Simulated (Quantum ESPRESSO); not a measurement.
# Angle-resolved view of the (110) face of bcc W (8-atom slab), part 4 of 6

How far below the vacuum do the levels of the (110) face of bcc W (8-atom slab) lie, and where along the normal do they sit? Spin–orbit coupling is left out of the bands unless a step names it.

What experiments report for this system:
- Work function, clean W(110), literature thermionic value: 5.25 eV (thermionic emission (literature); single crystal used for calibration; Literature thermionic value used here to calibrate the spectrometer). Quoted in “Viable thermionic emission from graphene-covered metals”, 2012, arxiv:1204.5260.
- Relaxation, clean W(110), change of second interlayer spacing d23: 0 % (earlier experiment quoted in table; clean W(110) surface; quoted from earlier experiment, printed as 0 without uncertainty; caption gives percentage of the bulk lattice constant). Quoted in “Strain relaxation in small adsorbate islands: O on W(110)”, 2008, arxiv:0804.3953.
- Band energy, binding energy below Fermi level of the linear surface-band crossing at kx = 0.80 A^-1, ky = 0 (a figure caption prints 0.84 eV instead): 0.96 eV (spin-resolved time-of-flight momentum microscopy (ARPES); clean W(110) single-crystal surface; Paper is inconsistent: a figure caption reportedly prints 0.84 eV for this crossing; described as an anomalous surface resonance.). “Spin texture of time-reversal symmetry invariant surface states on W(110)”, 2016, pmc:4942615.

Quantum ESPRESSO 7.5; DFT, PBEsol, plane waves, ultrasoft GBRV pseudopotentials, scalar-relativistic.

So far, work function, upper face (eV): step 4 (planar potential and vacuum level) 4.92.

## (5) Projected DOS and spectra (continued)

Shapes are the site's partial DOS without matrix elements, which overweights lines from ligand s bands. Table of intensity, W L-beta5 by emission energy less the core level's binding energy, zero at the Fermi level; read off at these points:

```
emission energy less the core level's binding energy (eV)  intensity, W L-beta5 (% of the unpolarised maximum)
                                                   -11.00                                                 12.8
                                                   -10.50                                                 14.5
                                                   -10.00                                                 16.6
                                                    -9.50                                                 19.2
                                                    -9.00                                                 22.3
                                                    -8.50                                                 26.1
                                                    -8.00                                                 30.8
                                                    -7.50                                                 36.5
                                                    -7.00                                                 43.4
                                                    -6.50                                                 51.2
                                                    -6.00                                                 59.9
                                                    -5.50                                                 68.8
                                                    -5.00                                                 77.6
                                                    -4.50                                                 85.6
                                                    -4.00                                                 92.4
                                                    -3.50                                                 97.3
                                                    -3.00                                                 99.8
                                                    -2.83                                                100.0
                                                    -2.50                                                 99.3
                                                    -2.00                                                 95.6
                                                    -1.50                                                 89.1
                                                    -1.00                                                 80.4
                                                    -0.50                                                 70.7
                                                     0.00                                                 60.7
                                                     0.50                                                 51.3
                                                     1.00                                                 43.0
```

Sums over each group's atoms; left-over states aren't shared out by site. Site centres, by row:

```
       group  element  shell  occupied states  centre of occupied part (eV)  centre up to the window's top (eV)
     layer 1        W     6s           0.5211                         -4.49                               -4.46
     layer 1        W     6p           0.8919                        -2.766                              -2.702
     layer 1        W     5d            4.569                        -2.459                              -2.424
     layer 2        W     6p            0.964                        -3.854                              -3.836
     layer 2        W     5d            4.587                        -3.279                              -3.257
     layer 2        W     6s           0.4375                        -5.982                              -5.975
     layer 3        W     6s           0.4383                        -5.855                              -5.844
     layer 3        W     6p           0.9746                        -3.735                              -3.722
     layer 3        W     5d            4.581                        -3.154                              -3.133
      middle        W     5d            9.124                        -3.157                              -3.134
      middle        W     6s           0.8764                         -5.84                              -5.833
      middle        W     6p            1.982                        -3.656                              -3.646
other layers        W     6s            1.397                        -5.385                              -5.367
other layers        W     6p             2.83                         -3.47                              -3.435
other layers        W     5d            13.74                        -2.965                              -2.937
```

Shapes are the site's partial DOS without matrix elements, which overweights lines from ligand s bands. Emission peaks, by row:

| line | energy (eV) | height (%) |
| --- | --- | --- |
| W L-beta5 | -2.851 | 100 |

The spectra weight each projected shell by its atomic cross section (Dirac–Hartree–Slater) and angular factor, for unpolarised light with the analyser at 90° from the beam. Broadening, on top of any smearing of the DOS itself: a Gaussian of 0.1 eV and a Lorentzian of 0.2 eV plus 0.03 times the binding energy (full widths), Fermi edge at 300 K. Each atom is damped by exp[−depth/(λ cos θ)], θ = 60° from the normal, λ from the universal curve. Curves are cut 10 eV under the photon energy, above any shell that the free atom's threshold puts out of reach, or at the lower edge of the window: 11.2 eV at 21.2 eV, 11.4 eV at 100 eV, 11.4 eV at 1486.7 eV, 11.4 eV at 2150 eV and 11.4 eV at 5950 eV. Dipole terms alone, which is rough above 3 keV; no background, satellites or final-state effects.

How the area divides among the shells (%):

| shell | 21.2 eV | 100 eV | 1486.7 eV | 2150 eV | 5950 eV |
| --- | --- | --- | --- | --- | --- |
| W 5d | 98.7 | 98.1 | 96.8 | 96.3 | 92.1 |
| W 6s | 0.1 | 1.2 | 1.8 | 2.1 | 4.7 |
| W 6p | 1.2 | 0.7 | 1.4 | 1.6 | 3.2 |

Cross sections used, in Mb an electron:

| shell | 21.2 eV | 100 eV | 1486.7 eV | 2150 eV | 5950 eV |
| --- | --- | --- | --- | --- | --- |
| W 5d | 5.5 | 0.074 | 0.0015 | 6.8e-4 | 4.8e-5 |
| W 6s | 0.033 | 0.0091 | 2.4e-4 | 1.3e-4 | 2.2e-5 |
| W 6p | 0.24 | 0.0037 | 9.4e-5 | 5.2e-5 | 7.3e-6 |

At the Fermi level the DOS is 5.33 states/eV a cell, and on the broadened curves W 5d holds 79 % of the total there.

Measured cost of this study's runs, whether or not they are used above (PBEsol, W, 8 atoms, k-mesh 16×16×1, cutoff 544.2 eV), all on 4 MPI ranks of Intel Xeon at 2.70GHz, shared host:

| program | run | wall time |
| --- | --- | --- |
| Quantum ESPRESSO's pw.x | SCF | 6.7 min |
| Quantum ESPRESSO's projwfc.x | projections | 8.1 s |

Each time is that of one step. Some steps read the files of earlier runs, which need not all be listed here.

(Continued in part 5 of 6.)

[Logs are printed without paths, hosts, clocks, repeated set-up lines and the standing remarks that a program may print on its own settings, such as how far it seeks lower states.]

[Hosts, paths, dates, database ids (printed as entryN), source tags and the programs' standing remarks are cut or masked in the printed files.]

[Maps of the electrostatic potential energy from the unnamed code leave out the sawtooth potential of an applied field or a dipole correction, so their vacuum need not be flat; work functions include it.]
